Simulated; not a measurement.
# BaZrO3 (Pm-3m): pressure against volume, fitted and tested on a withheld row

System: BaZrO3 (Pm-3m), 3 O, 1 Zr and 1 Ba in the cell. From the study “BaZrO3 (Pm-3m): zone-centre modes under pressure”.

Method: DFT LDA, scalar-relativistic, plane waves, PAW; PAW set soft_1. Settings shared by all rows: cutoff 420 eV. Spin-orbit coupling is left out, which can matter for the heavy elements here. The PAW files were made for PBE; the program adapts parts of them to the functional of the run, but their partial waves stay those of PBE, an approximation that was not tested in this session. Only the zone centre was solved, so an instability at another wavevector cannot show here.

Each row is one cell with its response, relaxed at fixed volume as far as symmetry leaves anything free; energies are extrapolated to zero smearing, and E0 is that at rest; shape and atoms are relaxed in each cell where symmetry leaves them free.

The table, with one value held back:

| volume (Å³/atom) | pressure (GPa) |
| --- | --- |
| 12.842 | 23.24 |
| 13.128 | 17.53 |
| 13.413 | 12.41 |
| 13.698 | 7.82 |
| 13.984 | 3.70 |
| 14.126 | 1.80 |
| 14.269 | 0.00 |
| 14.554 | -3.32 |
| 14.84 | ? |
| 15.125 | -8.98 |

What pressure should the row at volume = 14.84 Å³/atom hold? Fit a suitable law to the other rows.

**Law.** The bulk modulus is B = −dP/d ln V, and it changes with volume, so the pressure is fitted as a parabola in u = ln(V/14.126). In symbols, P = c0 + c1 u + c2 u², with pressure in GPa.

**Fit.** Least squares on 9 rows gives c0 = 1.7788, c1 = -185.063 and c2 = 414.389.

| volume (Å³/atom) | u | computed | fit | computed − fit |
| --- | --- | --- | --- | --- |
| 12.842 | -0.095296 | 23.24 | 23.178 | 0.062 |
| 13.128 | -0.07327 | 17.53 | 17.563 | -0.033 |
| 13.413 | -0.051793 | 12.41 | 12.475 | -0.065 |
| 13.698 | -0.030767 | 7.82 | 7.865 | -0.045 |
| 13.984 | -0.010103 | 3.70 | 3.691 | 0.009 |
| 14.126 | 0 | 1.80 | 1.779 | 0.021 |
| 14.269 | 0.010072 | 0.00 | -0.043 | 0.043 |
| 14.554 | 0.029849 | -3.32 | -3.376 | 0.056 |
| 15.125 | 0.068332 | -8.98 | -8.932 | -0.048 |

At V = 14.126, where u = 0, the slope gives B = −dP/d ln V = 185 GPa. The fit crosses zero pressure at u = 0.00983, V = 14.27 Å³/atom.

**Prediction.** At volume = 14.84 Å³/atom, u = 0.049309, so the law predicts -6.339 GPa. The computed value is -6.30 GPa, 0.039 above the prediction (0.6 % of it). The row lies between fitted rows, so this is an interpolation. The miss is about equal to the rms residual of the fit, 0.046.

Wall times in the study that this comes from, which may hold more runs than are used here (LDA, BaZrO3, 5 atoms, cutoff 420 eV), all on 8 threads of Intel Xeon at 2.60GHz (Ice Lake), shared host:

| run | k-mesh | runs | wall time |
| --- | --- | --- | --- |
| cell relaxation | 6×6×6 | 1 | 2.9 s |
| cell relaxation | 8×8×8 | 1 | 1.2 s |
| DFPT phonons and Raman tensors | 8×8×8 | 1 | 54 s |
| SCF | 8×8×8 | 9 | 0.62 to 0.7 s each |
| DFPT phonons | 8×8×8 | 9 | 22 to 26 s each |

[Hosts, paths, dates, database ids (printed as entryN), source tags and the programs' standing remarks are cut or masked in the printed files.]
